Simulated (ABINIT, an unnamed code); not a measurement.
## GdAl: heat capacity C_V against temperature, fitted and tested on a withheld row

System: GdAl, 1 Gd and 1 Al in the cell, space group Pm-3m. Cell as run: a = 3.588, b = 3.588, c = 3.588 Å, angles 90.0, 90.0, 90.0°, 2 atoms.

Method: DFT PBEsol, scalar-relativistic, plane waves, PseudoDojo norm-conserving, 4f in core pseudopotentials (the lanthanide files made for PBE) (ABINIT 10.8.3). Settings shared by all rows: cutoff 22 Ha, 8×8×8 k-mesh, nonlocal form spherical harmonics, Gaussian occupations, smearing width 0.01 Ha, 4×4×4 q-mesh, DOS mesh 13×13×13. The files freeze the 4f shell of Gd into the core, so its moment is left out. These are harmonic frequencies at zero temperature: anharmonic shifts and linewidths and thermal expansion are left out. Spin-orbit coupling is left out, which can matter for the heavy elements here. The 4f electrons are frozen in the core as for a trivalent ion, in files made for PBE, so their moments and any magnetic order are left out. Electron-phonon sums were run after this but are left out, since no second program bore their λ out within 30 %; a λ that a log prints is not taken as a result. The cutoff lies under the value recommended for these files.

Harmonic thermodynamic functions per atom, summed over the density of states scaled to three modes an atom; melting is ignored.

Results; the value marked ? is withheld:

```tsv
temperature (K)	heat capacity C_V (J/mol-atom/K)
0	0.00
50	8.90
100	16.33
200	21.99
300	?
400	24.13
500	24.42
600	24.58
700	24.67
800	24.74
900	24.78
1000	24.81
```

Q: What heat capacity C_V should the row at temperature = 300 K hold? Fit a suitable law to the other rows.

**Law.** At high temperature the harmonic heat capacity approaches 3R as C_V = 3R (1 − Θ²/20T² + b/T⁴), a parabola in 1/T², with Θ the second-moment Debye temperature. Only rows above 0.85 × 3R are used. In symbols, C_V = c0 + c1 w + c2 w², w = 10⁴/T², with heat capacity C_V in J/mol-atom/K.

**Fit.** Least squares on 8 rows gives c0 = 24.945, c1 = -13.4167 and c2 = 6.3856.

```tsv
temperature (K)	w	computed	fit	computed − fit
200	0.25	21.99	21.990	0.000
400	0.0625	24.13	24.131	-0.001
500	0.04	24.42	24.419	0.001
600	0.027778	24.58	24.577	0.003
700	0.020408	24.67	24.674	-0.004
800	0.015625	24.74	24.737	0.003
900	0.012346	24.78	24.780	0.000
1000	0.01	24.81	24.811	-0.001
```

The intercept, 24.95, stands against 3R = 24.94 J/(mol K). From the linear term, Θ = √(−20 × 10⁴ c1 / c0) = 328 K.

**Prediction.** At temperature = 300 K, w = 0.11111, so the law predicts 23.533 J/mol-atom/K. The computed value is 23.54 J/mol-atom/K, within one unit of its last digit of the prediction. The row lies between fitted rows, so this is an interpolation. The miss is of the size of the rounding of the printed values.

Measured cost of this study's runs, whether or not they are used above (ABINIT, PBEsol, GdAl, 2 atoms, k-mesh 8×8×8, cutoff 22 Ha), on shared hosts:

| run | q-mesh | hardware | wall time |
| --- | --- | --- | --- |
| single point | – | 4 MPI ranks of Arm Neoverse V1 | 12 s |
| phonons by linear response | 4×4×4 | 4 MPI ranks of Arm Neoverse V1 | 34 min |
| phonon density of states | 4×4×4 | 1 thread of Arm Neoverse V1 | 0.58 s |

Each time is that of one step. Some steps read the files of earlier runs, which need not all be listed here.

[Host names and launcher messages were left out of these logs when they were recorded.]

[Logs are printed without paths, hosts, clocks, repeated set-up lines and the standing remarks that a program may print on its own settings, such as how far it seeks lower states.]

[Hosts, paths, dates, database ids (printed as entryN), source tags and the programs' standing remarks are cut or masked in the printed files.]
